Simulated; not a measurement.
# MnAs2O6: orbital moments and g values

What g values does MnAs2O6 have, along which axes, and how far do they hang on the level of theory?

Method: DFT, PBE+U, plane-wave PAW, PAW set soft_2, collinear spin, scalar-relativistic.

### 1. The starting structure

It takes space group P-31m (No. 162, trigonal). Conventional cell: a = 4.813 Å, b = 4.813 Å, c = 4.682 Å, α = 90.00°, β = 90.00°, γ = 120.00°. Nearest to As lie 6 O at 1.84 Å. Nearest to Mn lie 6 O at 2.21 Å. Nearest to O lie 2 As at 1.84 Å and 1 Mn at 2.21 Å. Farther neighbours and most contacts between anions are not listed.

The structure is a relaxed one from the Materials Project, so its cell can be off by a few per cent.

The primitive cell that is run holds one Mn ion, whose images are parallel to it.

### 2. The main run

One collinear run gives the spin density, also at the nuclei; a second pass then couples the two spin channels by spin-orbit coupling for several directions of the moment, which gives orbital moments and direction energies. U = 4 eV on Mn is meant to offset the tendency of semilocal functionals to spread the spin.

The input, input.yaml:

```yaml
crystal:
  lattice:
    - [4.8129734001, 0.0, 0.0]
    - [-2.4064867001, 4.1681572322, 0.0]
    - [0.0, 0.0, 4.6815125652]
  atoms:
    - { symbol: As, position: [0.3333333333, 0.6666666667, 0.5] }
    - { symbol: As, position: [0.6666666667, 0.3333333333, 0.5] }
    - { symbol: Mn, position: [0.0, 0.0, 0.0], spin: 5.0 }
    - { symbol: O, position: [0.0, 0.63194527, 0.28246758] }
    - { symbol: O, position: [0.63194527, 0.0, 0.28246758] }
    - { symbol: O, position: [0.36805473, 0.36805473, 0.28246758] }
    - { symbol: O, position: [0.36805473, 0.0, 0.71753242] }
    - { symbol: O, position: [0.63194527, 0.63194527, 0.71753242] }
    - { symbol: O, position: [0.0, 0.36805473, 0.71753242] }
magnetization:
  spin_polarized: true
kpoints:
  mp_grid: { grid: [4, 4, 4] }
scf:
  lower_state_search: "off"
  occupations: { method: fermi_dirac, width: 0.01 }
hamiltonian:
  xc: pbe
  hubbard: [{ species: Mn, l: d, u_eff: 4 }]
output:
  efg:
    contact_densities: true
    quadrupole_moments_barn: { As: 0.311, Mn: 0.33, O: -0.02558 }
  forces: true
  eigenstates:
    nscf_kmesh: { grid: [4, 4, 4] }
    top_band: c51
    magnetocrystalline_anisotropy:
      directions:
# [... lines on directions and stored grids left out ...]
```

On the command line:

```console
> dft run input.yaml --threads 2 --pin off --max-ram 5120MiB --backend cpu --events-out ev --progress --plain --runs-dir out
```

Numbers of over 12 decimals in the logs are rounded to 6 here.

The program printed:

```text
[...]
Engine: dft, x86_64-unknown-linux-gnu
Pseudopotentials: kind: paw
Pseudopotential: As, paw, valence charge 15, recommended cutoff 420 eV (normal), As.paw
Pseudopotential: Mn, paw, valence charge 15, recommended cutoff 420 eV (normal), Mn.paw
Pseudopotential: O, paw, valence charge 6, recommended cutoff 420 eV (normal), O.paw
Functional definition: PBE
  parameter kappa = 0.804
  parameter beta = 0.066725
  exchange = pbe_x(kappa = kappa, mu = beta*pi^2/3)
  correlation = pbe_c(beta = beta)
Crystal: 9 atoms, lattice volume = 93.917 Å³
Basis set: ecut = 420 eV, 1803 PW (Γ), exchange–correlation on 72×72×64 points (8 copies of the dense FFT grid, shifted against one another)
Bands: 52, of which v1, the nominal top of the filled ones, is band 41 counted from 1 (40 counted from 0)
Symmetry: 12 space group operations
Space group: P-31m (ITA 162), of the structure as read, at distance tolerance 4.5e-5 Å
Magnetic group: BNS 162.73 (UNI 1303), of the structure as read, at distance tolerance 4.5e-5 Å
k-points: 13 of 64
Non-local potential: As, projectors of the file, l = 0: 2, l = 1: 2, l = 2: 3, l = 3: 1
Non-local potential: Mn, projectors of the file, l = 0: 3, l = 1: 2, l = 2: 3, l = 3: 1
Non-local potential: O, projectors of the file, l = 0: 2, l = 1: 2, l = 2: 1
PAW form: soft (Blöchl's): semilocal exchange-correlation on the pseudo side does not see the compensation charge
PAW one-centre angular grid: As, 590 points (default); XC on 64 Gauss nodes
PAW one-centre angular grid: Mn, 590 points (default); XC on 64 Gauss nodes
PAW one-centre angular grid: O, 110 points (default); XC on 64 Gauss nodes
Initial density: superposition of atomic densities (chi_scale 0.1, normalization cell, long waves kept (reshape's long-wave potential 0.05 eV rms))
Starting moments: Σ|m| = 5 μB on 1 of 9 sites
Initial wavefunctions: pseudopotential atomic-orbital guess
Functional: x = pbe(κ = 0.804, μ = 0.219515), c = pbe(β = 0.066725)
SCF iter   1: F=—  HF=-17016.874261 eV  |F-HF|=—  |Δ(HF+E_count)|=         —  Δρ=8.68e-2 (↑7.92e-2 ↓8.68e-2)  dr2=2.64e1  dr2_m=2.48e-1  M=5.000 μB ∫|m|=5.000 μB  β_m=0.30  ethr=3.10e-3  ⟨swp⟩=6.1  Hψ=4697  notcnv=0  defer=1
preconditioner: auto → Resta (q_TF=auto, 2.662 Å⁻¹)  ε∞=4.7  [insulator: Δε(μ)=0.389 eV  Ē_g=14.522 eV  σ=0.010 eV  W_gap=1.00  n_scr=26 (ndim 8)  ℏωp=27.9 eV  f_vac=0.012  D(μ)=0.00/eV (n_scr^D=0)  ε∞_Penn≈4.7]
spin=Collinear: Resta preconditioning applied to the charge; magnetization (m = ρ↑ − ρ↓) channel mixes plain (no charge-response kernel on spin).
SCF iter   2: F=—  HF=-17012.503026 eV  |F-HF|=—  |Δ(HF+E_count)|=    4.37e0  Δρ=3.77e-2 (↑3.77e-2 ↓3.19e-2)  dr2=3.84e0  dr2_m=5.21e-2  M=5.000 μB ∫|m|=5.001 μB  β_m=0.30  ethr=3.10e-3  ⟨swp⟩=3.5  Hψ=2948  notcnv=0  defer=139
Mixer restart at iter 2: flushing history
spin-set hold released at iteration 2 (the charge has settled, or the pull on large starting moments outlasts its swing): the magnetisation degrees of freedom join the quasi-Newton model from the next iteration; the mixer history was flushed
SCF iter   3: F=—  HF=-17011.851482 eV  |F-HF|=—  |Δ(HF+E_count)|=   6.52e-1  Δρ=2.42e-2 (↑2.42e-2 ↓2.21e-2)  dr2=1.60e0  dr2_m=1.72e-2  M=5.000 μB ∫|m|=5.004 μB  β_m=0.55  ethr=3.10e-3  ⟨swp⟩=2.0  Hψ=1569  notcnv=0  defer=140
SCF iter   4: F=—  HF=-17011.496712 eV  |F-HF|=—  |Δ(HF+E_count)|=   3.55e-1  Δρ=5.75e-3 (↑5.70e-3 ↓5.75e-3)  dr2=9.05e-2  dr2_m=7.18e-4  M=5.000 μB ∫|m|=5.007 μB  β_m=0.66  ethr=1.97e-3  ⟨swp⟩=2.9  Hψ=2290  notcnv=0  defer=138
SCF iter   5: F=—  HF=-17011.513091 eV  |F-HF|=—  |Δ(HF+E_count)|=   1.64e-2  Δρ=2.25e-3 (↑2.25e-3 ↓1.47e-3)  dr2=9.27e-3  dr2_m=4.14e-4  M=5.000 μB ∫|m|=5.008 μB  β_m=0.80  ethr=1.12e-4  ⟨swp⟩=3.2  Hψ=2522  notcnv=0  defer=121
SCF iter   6: F=—  HF=-17011.517039 eV  |F-HF|=—  |Δ(HF+E_count)|=   3.95e-3  Δρ=4.34e-4 (↑4.34e-4 ↓4.12e-4)  dr2=5.15e-4  dr2_m=2.32e-5  M=5.000 μB ∫|m|=5.008 μB  β_m=0.72  ethr=1.15e-5  ⟨swp⟩=2.9  Hψ=2441  notcnv=0  defer=121
SCF iter   7: F=—  HF=-17011.517016 eV  |F-HF|=—  |Δ(HF+E_count)|=   2.32e-5  Δρ=2.72e-4 (↑2.72e-4 ↓1.82e-4)  dr2=1.35e-4  dr2_m=1.34e-5  M=5.000 μB ∫|m|=5.008 μB  β_m=0.86  ethr=6.35e-7  ⟨swp⟩=2.0  Hψ=2409  notcnv=0  defer=121
SCF iter   8: F=—  HF=-17011.517255 eV  |F-HF|=—  |Δ(HF+E_count)|=   2.39e-4  Δρ=1.82e-4 (↑1.82e-4 ↓6.80e-5)  dr2=2.63e-5  dr2_m=6.20e-6  M=5.000 μB ∫|m|=5.008 μB  β_m=0.73  ethr=1.67e-7  ⟨swp⟩=2.0  Hψ=2428  notcnv=0  defer=121
SCF iter   9: F=—  HF=-17011.517253 eV  |F-HF|=—  |Δ(HF+E_count)|=   1.97e-6  Δρ=3.75e-5 (↑2.67e-5 ↓3.75e-5)  dr2=2.53e-6  dr2_m=4.36e-7  M=5.000 μB ∫|m|=5.008 μB  β_m=0.86  ethr=3.25e-8  ⟨swp⟩=2.0  Hψ=2420  notcnv=0  defer=121
SCF iter  10: F=—  HF=-17011.517257 eV  |F-HF|=—  |Δ(HF+E_count)|=   4.16e-6  Δρ=1.15e-5 (↑1.15e-5 ↓8.43e-6)  dr2=3.01e-7  dr2_m=5.36e-9  M=5.000 μB ∫|m|=5.008 μB  β_m=0.90  ethr=3.12e-9  ⟨swp⟩=2.0  Hψ=2273  notcnv=0  defer=121
SCF iter  11: F=-17011.517258 eV  HF=-17011.517258 eV  |F-HF|=2.66e-8  |Δ(HF+E_count)|=   4.03e-7  Δρ=2.76e-6 (↑2.32e-6 ↓2.76e-6)  dr2=1.81e-8  dr2_m=1.66e-9  M=5.000 μB ∫|m|=5.008 μB  ethr=1.23e-10  ⟨swp⟩=15.0  Hψ=9332  notcnv=0
SCF 1 converged in 11 iterations: F = -17011.517258 eV  dr2 = 1.81e-8
  greatest PAW one-centre occupation: 1.004 electrons in one spin orbital (limit 2), on the Mn atom at site 2 (counted from 0), in its partial waves of l = 1
NSCF: frozen V_eff on 13 k-points
Magnetocrystalline anisotropy: 0 of 13 k-points coupled
Magnetocrystalline anisotropy: 13 of 13 k-points coupled
SCF converged after 11 iterations
Magnetization: 5.0000 μB (43.0000 up, 38.0000 down)
Absolute magnetization: 5.0065 μB (∫|ρ↑−ρ↓|, with the PAW one-centre terms)
Spin contamination: 0.0054 ħ² per cell (⟨S²⟩ above its minimum at these occupations)
Per-site moments (μB) at R_I (Å): [(0.0071312, 0.757337), (0.0071312, 0.757337), (4.306306, 0.911865), (0.018281, 0.757337), (0.018281, 0.757337), (0.018281, 0.757337), (0.018281, 0.757337), (0.018281, 0.757337), (0.018281, 0.757337)]
Free energy (F): -17011.517258 eV
Harris-Foulkes:  -17011.517258 eV  (|F-HF|=2.66e-8)
Internal energy: -17011.517258 eV  (E = F + TS)
E sigma→0 (E₀):  -17011.517258 eV
Fermi energy:    10.589900 eV
[...]
--- Forces (eV/Å), atoms counted from 1 ---
  atom   1  As     0.00000000    -0.00000000    -0.00000000
  atom   2  As    -0.00000000     0.00000000     0.00000000
  atom   3  Mn     0.00000000     0.00000000     0.00000000
  atom   4  O     -0.03940192     0.06824612    -0.31900345
  atom   5  O      0.07880383     0.00000000    -0.31900345
  atom   6  O     -0.03940192    -0.06824612    -0.31900345
  atom   7  O     -0.07880383    -0.00000000     0.31900345
  atom   8  O      0.03940192     0.06824612     0.31900345
  atom   9  O      0.03940192    -0.06824612     0.31900345
  max |Σ_I F_I| component: 2.22e-16 eV/Å
--- PAW observables at the nuclei: V_zz in 10²¹ V/m², potentials from the cell's mean, atoms counted from 1 ---
  atom   1  As V_zz =    +1.744085   η = 0.0000   by run symmetry: allowed   C_q = +13.1154 MHz
            electrostatic potential = -4513.338924 V   contact ρ = 235451.127928 e/Å³   contact ρ_s (e/Å³): all electrons +1.375861, valence +1.311298
  atom   2  As V_zz =    +1.744085   η = 0.0000   by run symmetry: allowed   C_q = +13.1154 MHz
            electrostatic potential = -4513.338924 V   contact ρ = 235451.127928 e/Å³   contact ρ_s (e/Å³): all electrons +1.375861, valence +1.311298
  atom   3  Mn V_zz =    -1.690033   η = 0.0000   by run symmetry: allowed   C_q = -13.4854 MHz
            electrostatic potential = -3030.074250 V   contact ρ = 87775.486042 e/Å³   contact ρ_s (e/Å³): all electrons -4.769940, valence +5.065576
[...]
atom   7  O  V_zz =   -12.446130   η = 0.5874   by run symmetry: allowed   C_q = +7.6982 MHz
            electrostatic potential = -624.599206 V   contact ρ = 2158.151106 e/Å³   contact ρ_s (e/Å³): all electrons +0.484777, valence +0.500889
  atom   8  O  V_zz =   -12.446130   η = 0.5874   by run symmetry: allowed   C_q = +7.6982 MHz
            electrostatic potential = -624.599206 V   contact ρ = 2158.151106 e/Å³   contact ρ_s (e/Å³): all electrons +0.484777, valence +0.500889
  atom   9  O  V_zz =   -12.446130   η = 0.5874   by run symmetry: allowed   C_q = +7.6982 MHz
            electrostatic potential = -624.599206 V   contact ρ = 2158.151106 e/Å³   contact ρ_s (e/Å³): all electrons +0.484777, valence +0.500889
--- Band table (eV; the first three rows and the last of 26) ---
[...]
Occupation matrices written to <dir>
```

Run time: 76 s. Hardware: 2 threads of Intel Xeon Platinum 8375C at 2.90GHz (Ice Lake), shared host; peak memory 0.62 GiB.

The cell carries 5.00 μB, S = 5/2 on each ion. Mn (atom 3) has 6 O at 2.21 Å round it and 4.31 μB in its sphere.

From the anisotropy table, summed over the spheres:

| direction | energy (meV) | orbital moment (μB) | on atom 3 (μB) |
| --- | --- | --- | --- |
| [1 0 0] | 0.0000 | -0.0006 | -0.0003 |
| [0 1 0] | 0.0000 | -0.0006 | -0.0003 |
| [0 0 1] | 0.0087 | -0.0012 | -0.0007 |
| [1 1 0] | 0.0000 | -0.0006 | -0.0003 |
| [1 0 1] | 0.0044 | -0.0009 | -0.0005 |
| [0 1 1] | 0.0044 | -0.0009 | -0.0005 |
| [1 1 1] | 0.0030 | -0.0008 | -0.0004 |

With g(n) = 2.0023 + L(n)/S, L and S summed over the cell's ions (S = 5/2), fitted to a symmetric tensor and averaged over the point group, the principal values are:

| g | axis x | axis y | axis z |
| --- | --- | --- | --- |
| 2.0019 | 0.00 | 0.00 | 1.00 |
| 2.0021 | 0.52 | 0.85 | 0.00 |
| 2.0021 | 0.85 | -0.52 | 0.00 |

The direction energies per ion, fitted to a tensor and divided by S(S − 1/2), give D = +423 MHz.

Isotropic hyperfine couplings from the spin density at the nuclei:

| atom | nucleus | atoms with this value | A_iso (MHz) |
| --- | --- | --- | --- |
| 3 | ⁵⁵Mn | 1 | -156.1 |
| 1 | ⁷⁵As | 2 | 31.3 |
| 4 | ¹⁷O | 6 | -8.7 |

The ion's own value rests on core polarisation and comes out too small in this program at this level.

### 3. Levels and settings side by side

No level is known beforehand to be right for these quantities, so the functional, U and numerical settings are varied. All functionals run on PAW datasets made for PBE.

Times are on 2 threads of Intel Xeon Platinum 8375C at 2.90GHz (Ice Lake), shared host.

| run | mesh | time | moment (μB) | g₁ | g₂ | g₃ | D (MHz) | A_iso ⁵⁵Mn (MHz) | A_iso ⁷⁵As (MHz) |
| --- | --- | --- | --- | --- | --- | --- | --- | --- | --- |
| PBE+U Mn 4 eV | 4×4×4 | 76 s | 5.00 | 2.0019 | 2.0021 | 2.0021 | 423 | -156.1 | 31.3 |
| PBE | 4×4×4 | 74 s | 5.00 | 2.0019 | 2.0024 | 2.0024 | 1055 | -154.0 | 53.7 |
| PBE+U Mn 6 eV | 4×4×4 | 76 s | 5.00 | 2.0018 | 2.0019 | 2.0020 | 264 | -156.3 | 26.1 |
| PBE+U Mn 4 eV, cutoff 350 eV | 4×4×4 | 76 s | 5.00 | 2.0019 | 2.0021 | 2.0021 | 414 | -156.4 | 31.3 |
| PBEsol+U Mn 4 eV | 4×4×4 | 76 s | 5.00 | 2.0018 | 2.0020 | 2.0020 | 399 | -158.4 | 31.4 |

### 4. A poor choice and what it does

One setting is now spoilt on purpose, to see whether the program objects and how far the results move.

Changes to input.yaml since step 2:

```diff
@@ -21,3 +21,3 @@
   lower_state_search: "off"
-  occupations: { method: fermi_dirac, width: 0.01 }
+  occupations: { method: fermi_dirac, width: 0.4 }
 hamiltonian:
```

The program printed:

```text
[...]
band count auto-derived: 57 (N_el = 81.0; filled up to band 41; 52 by the electrons, moments and atoms)
[...]
Crystal: 9 atoms, lattice volume = 93.917 Å³
Basis set: ecut = 420 eV, 1803 PW (Γ), exchange–correlation on 72×72×64 points (8 copies of the dense FFT grid, shifted against one another)
Bands: 57, of which v1, the nominal top of the filled ones, is band 41 counted from 1 (40 counted from 0)
[... 1 set-up line as in the run before ...]
[...]
k-points: 13 of 64
[...]
Starting moments: Σ|m| = 5 μB on 1 of 9 sites
[...]
SCF iter   1: F=—  HF=-17017.931228 eV  |F-HF|=—  |Δ(HF+E_count)|=         —  Δρ=1.58e-1 (↑7.45e-2 ↓1.58e-1)  dr2=5.80e1  dr2_m=1.86e0  M=3.629 μB ∫|m|=3.629 μB  β_m=0.30  ethr=3.10e-3  ⟨swp⟩=6.1  Hψ=5413  notcnv=0
[...]
--- Forces (eV/Å), atoms counted from 1 ---
  atom   1  As     0.00000000    -0.00000000    -0.00000000
  atom   2  As     0.00000000     0.00000000     0.00000000
  atom   3  Mn     0.00000000    -0.00000000     0.00000000
  atom   4  O     -0.05170147     0.08954957    -0.34358877
  atom   5  O      0.10340294     0.00000000    -0.34358877
  atom   6  O     -0.05170147    -0.08954957    -0.34358877
  atom   7  O     -0.10340294    -0.00000000     0.34358877
  atom   8  O      0.05170147     0.08954957     0.34358877
  atom   9  O      0.05170147    -0.08954957     0.34358877
  max |Σ_I F_I| component: 1.67e-16 eV/Å
[...]
atom   1  As V_zz =    +1.742391   η = 0.0000   by run symmetry: allowed   C_q = +13.1027 MHz
[...]
atom   2  As V_zz =    +1.742391   η = 0.0000   by run symmetry: allowed   C_q = +13.1027 MHz
[...]
atom   3  Mn V_zz =    -1.674999   η = 0.0000   by run symmetry: allowed   C_q = -13.3654 MHz
[...]
--- Band table (eV; the first three rows and the last of 26) ---
[...]
Occupation matrices written to <dir>
[key lines of the parts left out:]
SCF converged after 12 iterations
Magnetization: 4.9869 μB (42.9934 up, 38.0066 down)
Free energy (F): -17011.532440 eV
Fermi energy:    11.149549 eV
```

Run time: 78 s. Hardware: 2 threads; peak memory 0.62 GiB.

The run ends without an error, and it is unsound (the smearing spills electrons over the gap and shrinks the moment): g averages 2.0019 against 2.0020 and A_iso on Mn (atom 3) is -154.7 MHz against -156.1. The fix: use a width of about 0.01 eV.

### 5. Summary of results

```json
{
 "spin": "S = 5/2 on Mn (as for Mn²⁺ high-spin d⁵), 6 O at 2.21 Å",
 "g": "⊥ 2.0021, ∥ 2.0019",
 "D": "+423 MHz",
 "A_iso on Mn, atom 3": "-156.1 MHz (⁵⁵Mn)",
 "A_iso on As, atom 1": "31.3 MHz (⁷⁵As), unsettled: 26.1 to 53.7 over the runs",
 "A_iso on O, atom 4": "-8.7 MHz (¹⁷O)"
}
```

**Reading.** As a paramagnet of local spins, MnAs2O6 has S = 5/2 on each ion and g = ⊥ 2.0021, ∥ 2.0019, with D = +423 MHz (PBE+U Mn 4 eV); the run puts the contact coupling on Mn at -156 MHz. The shift from the free-electron value is small, as for a half-filled shell without orbital momentum. D > 0: the spin prefers the plane across the main axis. The mean g shift is -0.000 at U = 0 eV, -0.000 at U = 4 eV and -0.000 at U = 6 eV. The run with cutoff 350 eV moves g by less than 0.0001. Over the levels the principal g values move by up to 0.0004. Over the levels whose D holds up it spans +264 MHz to +0.0352 cm⁻¹ (+1.06 GHz). Orbital moments are counted in the atomic spheres alone. The contact coupling of a d ion comes from core polarisation, which the runs underestimate, at times by more than half, by the functional and perhaps by the program's treatment of the core; the orbital part of the hyperfine coupling isn't included. The parallel pattern is a device, not a claim about the crystal's order. In it the couplings also hold the fields sent by neighbouring ions, which cancel in part in other patterns, so they aren't those of a dilute ion. In a concentrated magnet the direction energies also hold anisotropic exchange, and the dipolar anisotropy, which can be as large as this, is left out, so the crystal's easy axis can differ.

[Logs are printed without paths, hosts, clocks, repeated set-up lines and the standing remarks that a program may print on its own settings, such as how far it seeks lower states.]

[Hosts, paths, dates, database ids (printed as entryN), source tags and the programs' standing remarks are cut or masked in the printed files.]

[A later check with an all-electron program, on Mn²⁺ in one crystal, gave about the same coupling, so for Mn the shortfall against experiment is probably not the program's treatment of the core; other ions were not checked so.]
